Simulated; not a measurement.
**BP (F-43m): Mn_B, q = −1**

Aim: the structure, spin and electronic states of Mn_B in BP (F-43m) with charge −1. The model is a cell of 54 host atoms with 1 B taken out and 1 Mn put in.

Main program and level: unnamed code; plane-wave PAW DFT, r2SCAN; relaxation and single points of a defect supercell at fixed charge in a uniform background.

**1. Set-up**

The cell holds 54 atoms: 26 B, 27 P and 1 Mn. Cell: a = 9.623 Å, b = 9.623 Å, c = 9.623 Å, α = 60.0°, β = 60.0°, γ = 60.0°. It derives from BP (space group F-43m). Nearest the centre at fractional (0.667, 0.333, 0.667): Mn47 at 0.00 Å, P22 at 1.96 Å, P40 at 1.96 Å, P24 at 1.96 Å, P28 at 1.96 Å, B41 at 3.21 Å, B35 at 3.21 Å, B29 at 3.21 Å. The cell carries charge −1.

The host's dielectric constants go in as inputs: 9.31 for the electrons alone, 9.42 with the ions, computed on the host (DFPT, PBEsol, on the r2SCAN cell), and a cell off the functional's own equilibrium shifts the ionic part.

The cell's shortest repeat is 9.6 Å.

Spin is on, and the cell's moment is fixed at 5 μB.

**2. Relaxing the atoms, r2SCAN**

Random displacements of about 0.05 Å break the site symmetry at the start, so that the relaxation can reach a distorted minimum if there is one. Forces are taken on a 2×2×2 shifted mesh. The cell holds 1 electron more than the neutral one, with a uniform background that keeps it neutral on the whole. The moment is locked at 5 μB to get this spin state; other moments, where tried, are runs of their own.

qm1_M5.relax/input.yaml

```yaml
crystal:
  lattice:
    - [0.0, 6.80455623, 6.80455623]
    - [6.80455623, 0.0, 6.80455623]
    - [6.80455623, 6.80455623, 0.0]
  atoms:
    - { symbol: B, position: [0.0, 0.0, 0.0] }
    - { symbol: P, position: [0.25, 0.25, 0.25] }
    - { symbol: B, position: [0.0, 0.0, 0.33333333] }
    - { symbol: P, position: [0.25, 0.25, 0.58333333] }
    - { symbol: B, position: [0.0, 0.0, 0.66666667] }
    - { symbol: P, position: [0.25, 0.25, 0.91666667] }
    - { symbol: B, position: [0.0, 0.33333333, 0.0] }
    - { symbol: P, position: [0.25, 0.58333333, 0.25] }
    - { symbol: B, position: [0.0, 0.33333333, 0.33333333] }
    - { symbol: P, position: [0.25, 0.58333333, 0.58333333] }
    - { symbol: B, position: [0.0, 0.33333333, 0.66666667] }
    - { symbol: P, position: [0.25, 0.58333333, 0.91666667] }
    - { symbol: B, position: [0.0, 0.66666667, 0.0] }
    - { symbol: P, position: [0.25, 0.91666667, 0.25] }
    - { symbol: B, position: [0.0, 0.66666667, 0.33333333] }
    - { symbol: P, position: [0.25, 0.91666667, 0.58333333] }
    - { symbol: B, position: [0.0, 0.66666667, 0.66666667] }
    - { symbol: P, position: [0.25, 0.91666667, 0.91666667] }
    - { symbol: B, position: [0.33333333, 0.0, 0.0] }
    - { symbol: P, position: [0.58333333, 0.25, 0.25] }
    - { symbol: B, position: [0.33333333, 0.0, 0.33333333] }
    - { symbol: P, position: [0.58333333, 0.25, 0.58333333] }
    - { symbol: B, position: [0.33333333, 0.0, 0.66666667] }
    - { symbol: P, position: [0.58333333, 0.25, 0.91666667] }
    - { symbol: B, position: [0.33333333, 0.33333333, 0.0] }
    - { symbol: P, position: [0.58333333, 0.58333333, 0.25] }
    - { symbol: B, position: [0.33333333, 0.33333333, 0.33333333] }
    - { symbol: P, position: [0.58333333, 0.58333333, 0.58333333] }
    - { symbol: B, position: [0.33333333, 0.33333333, 0.66666667] }
    - { symbol: P, position: [0.58333333, 0.58333333, 0.91666667] }
    - { symbol: B, position: [0.33333333, 0.66666667, 0.0] }
    - { symbol: P, position: [0.58333333, 0.91666667, 0.25] }
    - { symbol: B, position: [0.33333333, 0.66666667, 0.33333333] }
    - { symbol: P, position: [0.58333333, 0.91666667, 0.58333333] }
    - { symbol: B, position: [0.33333333, 0.66666667, 0.66666667] }
    - { symbol: P, position: [0.58333333, 0.91666667, 0.91666667] }
    - { symbol: B, position: [0.66666667, 0.0, 0.0] }
    - { symbol: P, position: [0.91666667, 0.25, 0.25] }
    - { symbol: B, position: [0.66666667, 0.0, 0.33333333] }
    - { symbol: P, position: [0.91666667, 0.25, 0.58333333] }
    - { symbol: B, position: [0.66666667, 0.0, 0.66666667] }
    - { symbol: P, position: [0.91666667, 0.25, 0.91666667] }
    - { symbol: B, position: [0.66666667, 0.33333333, 0.0] }
    - { symbol: P, position: [0.91666667, 0.58333333, 0.25] }
    - { symbol: B, position: [0.66666667, 0.33333333, 0.33333333] }
    - { symbol: P, position: [0.91666667, 0.58333333, 0.58333333] }
    - { symbol: Mn, position: [0.66666667, 0.33333333, 0.66666667], spin: 5.0 }
    - { symbol: P, position: [0.91666667, 0.58333333, 0.91666667] }
    - { symbol: B, position: [0.66666667, 0.66666667, 0.0] }
    - { symbol: P, position: [0.91666667, 0.91666667, 0.25] }
    - { symbol: B, position: [0.66666667, 0.66666667, 0.33333333] }
    - { symbol: P, position: [0.91666667, 0.91666667, 0.58333333] }
    - { symbol: B, position: [0.66666667, 0.66666667, 0.66666667] }
    - { symbol: P, position: [0.91666667, 0.91666667, 0.91666667] }
  host:
    repeats: [3, 3, 3]
    atoms:
      - { symbol: B, position: [0.0, 0.0, 0.0] }
      - { symbol: P, position: [0.75, 0.75, 0.75] }
total_charge: -1
basis:
  ecutwfc: 500
  xc_grid: 2
hamiltonian:
  xc: r2scan
  pseudopotentials: { kind: paw, paw: { folder: soft_1 } }
kpoints:
  mp_grid: { grid: [2, 2, 2], shift: [0.5, 0.5, 0.5] }
magnetization:
  spin_polarized: true
  initial_magnetization: 5
  spin_locking: { lock_magnetization: hard }
scf:
  occupations: { method: fixed }
  max_iter: 80
output:
  forces: true
  charged_corrections:
    epsilon: 9.31
    static_epsilon: 9.42
    defect_position: [0.666667, 0.333333, 0.666667]
relax:
  f_tol: 0.02
  max_steps: 80
  random_displacement: { amplitude: 0.05, seed: 1779 }
checkpoint:
  write: "../qm1_M5.relax.run"
  compress: false
  write_wavefunctions: true
  write_every: 100000
```

Command:

```sh
> dft run input.yaml --threads 4 --pin off --max-ram 7536MiB --backend cpu --events-out ev --progress --plain --runs-dir out
```

Numbers of over 12 decimals in the logs are rounded to 6 here.

Output:

```text
[... repeated set-up lines and file paths are left out, and long positions are rounded to six places ...]
Warning: This run holds its total moment fixed (magnetization.spin_locking.lock_magnetization: hard) and mixes its density by anderson or broyden (scf.mixing.algorithm, typed or taken by auto). [...]
Engine: dft, aarch64-unknown-linux-gnu
Pseudopotentials: kind: paw
Pseudopotential: B, paw, valence charge 3, recommended cutoff 500 eV (meta_gga), soft_1/B.paw
Pseudopotential: P, paw, valence charge 5, recommended cutoff 500 eV (meta_gga), soft_1/P.paw
Pseudopotential: Mn, paw, valence charge 15, recommended cutoff 500 eV (meta_gga), soft_1/Mn.paw
Functional definition: r2SCAN
  parameter k0 = 0.174
  parameter k1 = 0.065
  parameter a1 = 4.9479
  exchange = r2scan_x(k0 = k0, k1 = k1, a1 = a1)
  correlation = r2scan_c
Crystal: 54 atoms, lattice volume = 630.129 Å³
Basis set: ecut = 500 eV, 16049 PW (Γ), exchange–correlation on 144×144×144 points (8 copies of the dense FFT grid, shifted against one another)
Bands: 171, of which v1, the nominal top of the filled ones, is band 115 counted from 1 (114 counted from 0)
Symmetry: 1 space group operations
k-points: 4 of 8 (time reversal used)
Non-local potential: B, projectors of the file, l = 0: 2, l = 1: 2, l = 2: 1
Non-local potential: P, projectors of the file, l = 0: 2, l = 1: 2, l = 2: 1
Non-local potential: Mn, projectors of the file, l = 0: 3, l = 1: 2, l = 2: 3, l = 3: 1
PAW form: soft (Blöchl's): semilocal exchange-correlation on the pseudo side does not see the compensation charge
PAW frozen core: B, regenerated for the run's functional (the file was generated under x = pbe(κ = 0.804, μ = 0.219515), c = pbe(β = 0.066725))
PAW frozen core: P, regenerated for the run's functional (the file was generated under x = pbe(κ = 0.804, μ = 0.219515), c = pbe(β = 0.066725))
PAW frozen core: Mn, regenerated for the run's functional (the file was generated under x = pbe(κ = 0.804, μ = 0.219515), c = pbe(β = 0.066725))
PAW one-centre angular grid: B, 302 points (default); XC on 223 of its mesh's 2233 points in the sphere
PAW one-centre angular grid: P, 302 points (default); XC on 160 Gauss nodes
PAW one-centre angular grid: Mn, 590 points (default); XC on 160 Gauss nodes
Initial density: superposition of atomic densities (chi_scale 0.1, normalization cell, long waves kept (reshape's long-wave potential 0.16 eV rms))
Starting moments: Σ|m| = 5 μB on 1 of 54 sites
Initial wavefunctions: pseudopotential atomic-orbital guess
Functional: x = r2scan, c = r2scan; τ floored in thin density (d = 2e-4 eV/Å³)
SCF iter   1: F=—  HF=-28495.747003 eV  |F-HF|=—  |Δ(HF+E_count)|=         —  Δρ=1.02e-1 (↑4.23e-2 ↓1.02e-1)  dr2=1.52e2  dr2_τ=1.88e0  dr2_m=1.30e1  M=5.000 μB ∫|m|=5.001 μB  β_m=1.20  ethr=3.10e-3  ⟨swp⟩=6.1  Hψ=5209  notcnv=0  defer=394
preconditioner: auto → Resta (q_TF=auto, 2.305 Å⁻¹)  ε∞=4.7  [insulator: Δε(μ)=0.046 eV  Ē_g=11.469 eV  n_scr=136 (ndim 8)  ℏωp=22.0 eV  f_vac=0.000  ε∞_Penn≈4.7]
spin=Collinear: Resta preconditioning applied to the charge; magnetization (m = ρ↑ − ρ↓) channel mixes plain (no charge-response kernel on spin).
SCF iter   2: F=—  HF=-28482.734372 eV  |F-HF|=—  |Δ(HF+E_count)|=    1.30e1  Δρ=5.96e-2 (↑3.58e-2 ↓5.96e-2)  dr2=4.85e1  dr2_τ=4.07e-1  dr2_m=1.80e0  M=5.000 μB ∫|m|=5.072 μB  β_m=1.20  ethr=3.10e-3  ⟨swp⟩=5.1  Hψ=3022  notcnv=0  defer=419  κ⁻¹=1.0e0(r=1)
SCF iter   3: F=—  HF=-28481.618623 eV  |F-HF|=—  |Δ(HF+E_count)|=    1.12e0  Δρ=2.73e-2 (↑2.56e-2 ↓2.73e-2)  dr2=1.47e1  dr2_τ=5.86e-2  dr2_m=7.55e-1  M=5.000 μB ∫|m|=5.200 μB  β_m=1.20  ethr=3.10e-3  ⟨swp⟩=3.2  Hψ=2429  notcnv=0  defer=420  κ⁻¹=2.0e-2(r=2)
SCF iter   4: F=—  HF=-28479.367705 eV  |F-HF|=—  |Δ(HF+E_count)|=    2.25e0  Δρ=2.03e-2 (↑1.70e-2 ↓2.03e-2)  dr2=3.57e0  dr2_τ=2.91e-2  dr2_m=1.22e0  M=5.000 μB ∫|m|=5.231 μB  β_m=1.20  ethr=3.10e-3  ⟨swp⟩=2.0  Hψ=2162  notcnv=0  defer=422  κ⁻¹=1.7e-2(r=3)
SCF iter   5: F=—  HF=-28479.982432 eV  |F-HF|=—  |Δ(HF+E_count)|=   6.15e-1  Δρ=1.11e-2 (↑7.12e-3 ↓1.11e-2)  dr2=9.65e-1  dr2_τ=1.06e-2  dr2_m=2.92e-1  M=5.000 μB ∫|m|=5.222 μB  β_m=1.20  ethr=1.56e-3  ⟨swp⟩=3.0  Hψ=1923  notcnv=0  defer=431  κ⁻¹=9.4e-4(r=4)
SCF iter   6: F=—  HF=-28480.035031 eV  |F-HF|=—  |Δ(HF+E_count)|=   5.26e-2  Δρ=6.70e-3 (↑2.98e-3 ↓6.70e-3)  dr2=2.80e-1  dr2_τ=2.44e-3  dr2_m=9.70e-2  M=5.000 μB ∫|m|=5.137 μB  β_m=1.20  ethr=4.21e-4  ⟨swp⟩=2.5  Hψ=1987  notcnv=0  defer=434  κ⁻¹=1.5e-4(r=5)
SCF iter   7: F=—  HF=-28480.156744 eV  |F-HF|=—  |Δ(HF+E_count)|=   1.22e-1  Δρ=1.06e-3 (↑8.91e-4 ↓1.06e-3)  dr2=1.56e-2  dr2_τ=4.14e-4  dr2_m=1.26e-3  M=5.000 μB ∫|m|=5.136 μB  β_m=1.20  ethr=1.22e-4  ⟨swp⟩=2.1  Hψ=2315  notcnv=0  defer=436  κ⁻¹=6.0e-5(r=6)
SCF iter   8: F=—  HF=-28480.164854 eV  |F-HF|=—  |Δ(HF+E_count)|=   8.11e-3  Δρ=5.60e-4 (↑5.24e-4 ↓5.60e-4)  dr2=3.25e-3  dr2_τ=1.07e-4  dr2_m=2.57e-4  M=5.000 μB ∫|m|=5.142 μB  β_m=1.20  ethr=6.80e-6  ⟨swp⟩=2.5  Hψ=1919  notcnv=0  defer=436  κ⁻¹=5.1e-6(r=7)
SCF iter   9: F=—  HF=-28480.165885 eV  |F-HF|=—  |Δ(HF+E_count)|=   1.03e-3  Δρ=3.08e-4 (↑2.82e-4 ↓3.08e-4)  dr2=1.04e-3  dr2_τ=2.89e-5  dr2_m=4.39e-5  M=5.000 μB ∫|m|=5.148 μB  β_m=1.20  ethr=1.42e-6  ⟨swp⟩=3.0  Hψ=2029  notcnv=0  defer=436  κ⁻¹=1.3e-6(r=8)
SCF iter  10: F=—  HF=-28480.166587 eV  |F-HF|=—  |Δ(HF+E_count)|=   7.02e-4  Δρ=6.48e-5 (↑6.48e-5 ↓5.37e-5)  dr2=7.18e-5  dr2_τ=4.37e-7  dr2_m=5.95e-6  M=5.000 μB ∫|m|=5.148 μB  β_m=1.20  ethr=4.54e-7  ⟨swp⟩=2.9  Hψ=1873  notcnv=0  defer=436  κ⁻¹=9.2e-7(r=8)
SCF iter  11: F=—  HF=-28480.166608 eV  |F-HF|=—  |Δ(HF+E_count)|=   2.05e-5  Δρ=2.55e-5 (↑2.55e-5 ↓2.16e-5)  dr2=1.63e-5  dr2_τ=1.86e-7  dr2_m=3.06e-7  M=5.000 μB ∫|m|=5.146 μB  β_m=1.20  ethr=3.14e-8  ⟨swp⟩=2.5  Hψ=1907  notcnv=0  defer=436  κ⁻¹=1.0e-6(r=8)
SCF iter  12: F=-28480.166603 eV  HF=-28480.166603 eV  |F-HF|=3.01e-8  |Δ(HF+E_count)|=   4.89e-6  Δρ=9.55e-6 (↑9.55e-6 ↓8.57e-6)  dr2=1.35e-6  dr2_τ=5.62e-8  dr2_m=1.27e-7  M=5.000 μB ∫|m|=5.145 μB  ethr=4.37e-9  ⟨swp⟩=4.5  Hψ=3640  notcnv=0
SCF 1 converged in 12 iterations: F = -28480.166603 eV  dr2 = 1.35e-6
  greatest PAW one-centre occupation: 1.002 electrons in one spin orbital (limit 2), on the Mn atom at site 46 (counted from 0), in its partial waves of l = 1
relax step   1: F+E_penalty+E_count = -28480.16660267 eV  Δ(F+E_penalty+E_count) = +0.000e0 eV  max|allowed force component| = 5.073e0 eV/Å  Δτ_max = 0.0000 Å  (12 SCF iters, dr2 threshold 1.00e-5 eV, accepted)
[... the SCF cycles and remarks between the steps are left out from here to the last step ...]
[...]
SCF iter   3: F=—  HF=-28483.912461 eV  |F-HF|=—  |Δ(HF+E_count)|=   5.08e-5  Δρ=1.76e-4 (↑1.69e-4 ↓1.76e-4)  dr2=5.67e-4  dr2_τ=3.01e-6  dr2_m=1.69e-6  M=5.000 μB ∫|m|=5.129 μB  β_m=1.20  ethr=5.01e-7  ⟨swp⟩=2.0  Hψ=1011  notcnv=0  defer=436  κ⁻¹=3.0e-2(r=2)
SCF iter   4: F=—  HF=-28483.912434 eV  |F-HF|=—  |Δ(HF+E_count)|=   2.75e-5  Δρ=5.56e-5 (↑5.53e-5 ↓5.56e-5)  dr2=3.94e-5  dr2_τ=3.67e-7  dr2_m=7.64e-7  M=5.000 μB ∫|m|=5.129 μB  β_m=1.20  ethr=2.48e-7  ⟨swp⟩=2.0  Hψ=1890  notcnv=0  defer=435  κ⁻¹=7.0e-3(r=3)
SCF iter   5: F=—  HF=-28483.912227 eV  |F-HF|=—  |Δ(HF+E_count)|=   2.07e-4  Δρ=3.00e-5 (↑2.95e-5 ↓3.00e-5)  dr2=1.39e-5  dr2_τ=6.32e-8  dr2_m=1.19e-8  M=5.000 μB ∫|m|=5.129 μB  β_m=1.20  ethr=1.72e-8  ⟨swp⟩=2.6  Hψ=1759  notcnv=0  defer=435  κ⁻¹=6.0e-4(r=4)
SCF iter   6: F=—  HF=-28483.912231 eV  |F-HF|=—  |Δ(HF+E_count)|=   3.87e-6  Δρ=8.06e-6 (↑8.06e-6 ↓7.55e-6)  dr2=1.04e-6  dr2_τ=9.22e-9  dr2_m=2.01e-8  M=5.000 μB ∫|m|=5.129 μB  β_m=1.20  ethr=6.06e-9  ⟨swp⟩=2.0  Hψ=1878  notcnv=0  defer=435  κ⁻¹=9.3e-5(r=5)
SCF iter   7: F=—  HF=-28483.912231 eV  |F-HF|=—  |Δ(HF+E_count)|=   4.10e-7  Δρ=3.55e-6 (↑3.55e-6 ↓3.44e-6)  dr2=2.58e-7  dr2_τ=1.27e-9  dr2_m=1.19e-9  M=5.000 μB ∫|m|=5.129 μB  β_m=1.20  ethr=4.55e-10  ⟨swp⟩=2.2  Hψ=1891  notcnv=0  defer=435  κ⁻¹=2.6e-5(r=6)
SCF iter   8: F=-28483.912232 eV  HF=-28483.912231 eV  |F-HF|=1.36e-8  |Δ(HF+E_count)|=   7.29e-8  Δρ=1.83e-6 (↑1.82e-6 ↓1.83e-6)  dr2=6.99e-8  dr2_τ=4.91e-10  dr2_m=5.29e-10  M=5.000 μB ∫|m|=5.129 μB  ethr=4.37e-11  ⟨swp⟩=4.8  Hψ=3634  notcnv=0
SCF 4 converged in 8 iterations: F = -28483.912232 eV  dr2 = 6.99e-8
relax step   4: F+E_penalty+E_count = -28483.91223150 eV  Δ(F+E_penalty+E_count) = -3.740e-3 eV  max|allowed force component| = 1.459e-2 eV/Å  Δτ_max = 0.0113 Å  (8 SCF iters, accepted)
NSCF: frozen V_eff on 4 k-points
the band table was solved once a step of the walk had ended and its energy, with any forces and stress, was formed, with the checks that follow a solve (8048 applications of the Hamiltonian). They found nothing against the state; [...]
iter 1 solved again at ethr=3.05e-11 eV; its pass at ethr=3.10e-3 eV (dr2=6.98e-8 eV) is discarded
SCF iter   1: F=—  HF=-28483.912231 eV  |F-HF|=—  |Δ(HF+E_count)|=         —  Δρ=1.82e-6 (↑1.82e-6 ↓1.82e-6)  dr2=6.98e-8  dr2_τ=4.91e-10  dr2_m=5.29e-10  M=5.000 μB ∫|m|=5.129 μB  β_m=1.20  ethr=3.05e-11  ⟨swp⟩=1.0  Hψ=3808  notcnv=0
SCF iter   2: F=-28483.912232 eV  HF=-28483.912232 eV  |F-HF|=1.35e-8  |Δ(HF+E_count)|=   1.39e-8  Δρ=1.34e-6 (↑1.33e-6 ↓1.34e-6)  dr2=3.47e-8  dr2_τ=2.03e-10  dr2_m=3.30e-11  M=5.000 μB ∫|m|=5.129 μB  ethr=3.05e-11  ⟨swp⟩=3.1  Hψ=2954  notcnv=0
SCF 5 converged in 2 iterations: F = -28483.912232 eV  dr2 = 3.47e-8
NSCF: frozen V_eff on 4 k-points
the band table was solved once a step of the walk had ended and its energy, with any forces and stress, was formed, with the checks that follow a solve (5059 applications of the Hamiltonian). They found nothing against the state; [...]
SCF converged after 2 iterations
Stability not checked: this state was not tested for a lower state beside it, because the mixer in use, unlike msr1, does not test its closes by its own steps (another_mixer; see scf.mixing.algorithm and scf.lower_state_search)
Magnetization: 5.0000 μB (117.0000 up, 112.0000 down)
Absolute magnetization: 5.1307 μB (∫|ρ↑−ρ↓|, with the PAW one-centre terms)
Spin contamination: 0.0480 ħ² per cell (⟨S²⟩ above its minimum at these occupations)
Per-site moments (μB) at R_I (Å): [(0.000146561, 0.810377), (0.011815, 0.792838), (3.240637020871373e-5, 0.810479), [... 51 left out ...]
Free energy (F): -28483.912232 eV
Harris-Foulkes:  -28483.912232 eV  (|F-HF|=1.35e-8)
Internal energy: -28483.912232 eV  (E = F + TS)
E sigma→0 (E₀):  -28483.912232 eV
Fermi energy:    10.680436 (↑ 10.680436, ↓ 9.212580) eV
--- Per-component energies (eV) ---
  E_band       = 233.241836
  E_kinetic    = 3569.344765
  E_local      = -5013.051643  (includes V_loc(G=0)·N_el)
  E_nonlocal   = 1512.171887
  E_hartree    = 1874.160834
  E_xc         = -2831.484887
  E_vxc        = -3081.902720  (∫ρ·V_xc dr)
  E_paw        = -18695.392184  (= ΣΔE_a)
  E_vpaw       = -645.791640  (= ΣTr[D̂ρ^β])
  E_aug_tail   = 0.000085  (compensation charges beyond the density's cutoff)
  E_vtau       = 144.150753  (kinetic-family band-sum trace: ∫τ·v_τ [+ j·A + Jᵃ·Aᵃ] dr)
  E_ewald      = -8896.445809
  E_core_change = -3.215281  (= ΣΔE_core)
  E_smearing   = -0.000000  (= −TS)
  E_closure    = 0.000000  (closes the sum)
  E_deformation_potential = -16.566252  (in the stress; not in F)
  Σ components = -28483.912232   (vs F -28483.912232, Δ=0.00e0)
--- Forces (eV/Å), atoms counted from 1 ---
  atom   1  B      0.00520822    -0.00102825    -0.00042366
  atom   2  P      0.00136814    -0.00099295    -0.00109081
  [... 19 atoms left out ...]
  atom  22  P      0.00223608    -0.00111189    -0.00092039
  [... 1 atom left out ...]
  atom  24  P      0.00818030    -0.00305399    -0.00301249
  atom  25  B      0.00050079     0.00099933    -0.00499703
  [... 2 atoms left out ...]
  atom  28  P      0.00177815     0.00052072     0.00445005
  atom  29  B     -0.00205628     0.00898353     0.01041020
  [... 5 atoms left out ...]
  atom  35  B      0.00890227    -0.00868502     0.00028157
  [... 4 atoms left out ...]
  atom  40  P      0.00528100     0.00496725     0.00544806
  atom  41  B      0.01075461    -0.00738888     0.00506660
  [... 3 atoms left out ...]
  atom  45  B      0.00558612     0.00851725    -0.00172556
  [... 1 atom left out ...]
  atom  47  Mn    -0.01116024    -0.00628529    -0.00693190
  [... 7 atoms left out ...]
  max |Σ_I F_I| component: 4.22e-3 eV/Å
--- Charged-cell corrections in eV (Makov–Payne, q = -1.000 e, ε = 9.420) ---
  F (periodic)     = -28483.912232  (uncorrected; the corrections below are reported, never added to it)
  E_corr1          = +0.257494  (monopole, q²α_M/2εL)
  F Makov-Payne    = -28483.654737  (F + E_corr1; no measured alignment; for a localised charge, not one spread in a band: unchecked)
  no potential alignment in this run, which stands beside a crystal: run the host's input off dft write-host-input, and read the two finished runs by dft place-levels (neither reads a slab, a wire or a sheet, whose cell leaves a vacuum)
--- Band table (eV; the first three rows and the last of 8) ---
  k-point 0 ↑: bands = ["-73.9837", "-41.5196", "-41.5169", "-41.5167", [... 163 left out ...] "15.9192", "16.0849", "16.0855", "16.1318"]
  k-point 1 ↑: bands = ["-73.9837", "-41.5196", "-41.5169", "-41.5167", [... 163 left out ...] "15.8850", "16.0350", "16.0662", "16.0722"]
  [... further k-points left out ...]
--- Relaxed structure (4 steps of the walk, 4 accepted, 0 SCFs on fresh bases) ---
  F+E_penalty+E_count = -28483.91223150 eV   max|allowed force component| = 1.459e-2 eV/Å
  atoms:
    - { symbol: B, position: [-0.000589, -0.000632, 0.001586] }
    - { symbol: P, position: [0.248293, 0.250507, 0.250412] }
    [... 19 atoms left out ...]
    - { symbol: P, position: [0.573590, 0.240239, 0.575839] }
    [... 1 atom left out ...]
    - { symbol: P, position: [0.573826, 0.240335, 0.945373] }
    - { symbol: B, position: [0.329883, 0.332106, 0.005792] }
    [... 2 atoms left out ...]
    - { symbol: P, position: [0.573707, 0.609789, 0.575964] }
    - { symbol: B, position: [0.329838, 0.331969, 0.667539] }
    [... 5 atoms left out ...]
    - { symbol: B, position: [0.329854, 0.670256, 0.667638] }
    [... 4 atoms left out ...]
    - { symbol: P, position: [0.943175, 0.240292, 0.575894] }
    - { symbol: B, position: [0.665341, -0.003494, 0.667539] }
    [... 3 atoms left out ...]
    - { symbol: B, position: [0.665324, 0.331955, 0.332118] }
    [... 1 atom left out ...]
    - { symbol: Mn, position: [0.665944, 0.332601, 0.668171] }
    [... 7 atoms left out ...]
```

Elapsed: 5.8 min, on 4 threads of Arm Neoverse V1, shared host; peak memory 3.7 GiB.

The steps of the relaxation:

| step | energy less that of the first step (eV) | largest force component (eV/Å) |
| --- | --- | --- |
| 1 | 0.0000 | 5.0733 |
| 2 | -3.2901 | 1.3253 |
| 3 | -3.7419 | 0.0760 |
| 4 | -3.7456 | 0.0146 |

The atoms that moved most (Å, from the sites as typed, ahead of the random displacement, the mean shift of all atoms taken out):

| atom | dx | dy | dz | length |
| --- | --- | --- | --- | --- |
| P22 | -0.124 | -0.124 | -0.124 | 0.215 |
| P40 | -0.123 | 0.123 | 0.123 | 0.213 |
| P28 | 0.123 | -0.122 | 0.123 | 0.213 |
| P24 | 0.123 | 0.124 | -0.122 | 0.213 |
| B43 | 0.025 | 0.025 | -0.009 | 0.037 |
| B29 | -0.010 | -0.025 | -0.025 | 0.036 |
| B9 | -0.024 | 0.009 | 0.025 | 0.036 |
| B53 | 0.025 | -0.009 | 0.024 | 0.036 |

The largest force component ends at 0.0146 eV/Å, within the tolerance of 0.02 eV/Å. The energy fell by 3.75 eV, counted from the randomly displaced start.

Neighbours of Mn47 at the end:

| atom | distance (Å) |
| --- | --- |
| P22 | 2.177 |
| P28 | 2.178 |
| P24 | 2.178 |
| P40 | 2.178 |
| B45 | 3.240 |
| B41 | 3.240 |
| B29 | 3.240 |
| B25 | 3.241 |
| B35 | 3.242 |
| B51 | 3.242 |
| B37 | 3.242 |
| B5 | 3.243 |
| B9 | 3.243 |
| B11 | 3.244 |
| B53 | 3.244 |
| B43 | 3.245 |

(Part 1 of 2 ends here.)

[Logs are printed without paths, hosts, clocks, repeated set-up lines and the standing remarks that a program may print on its own settings, such as how far it seeks lower states.]

[Hosts, paths, dates, database ids (printed as entryN), source tags and the programs' standing remarks are cut or masked in the printed files.]

[A defect's name tells the site on which it was built; relaxed atoms can leave that site.]

[For some hosts the program warned that the k-mesh of the response run may be too coarse for force constants and the static dielectric constant; such warnings are not shown here.]
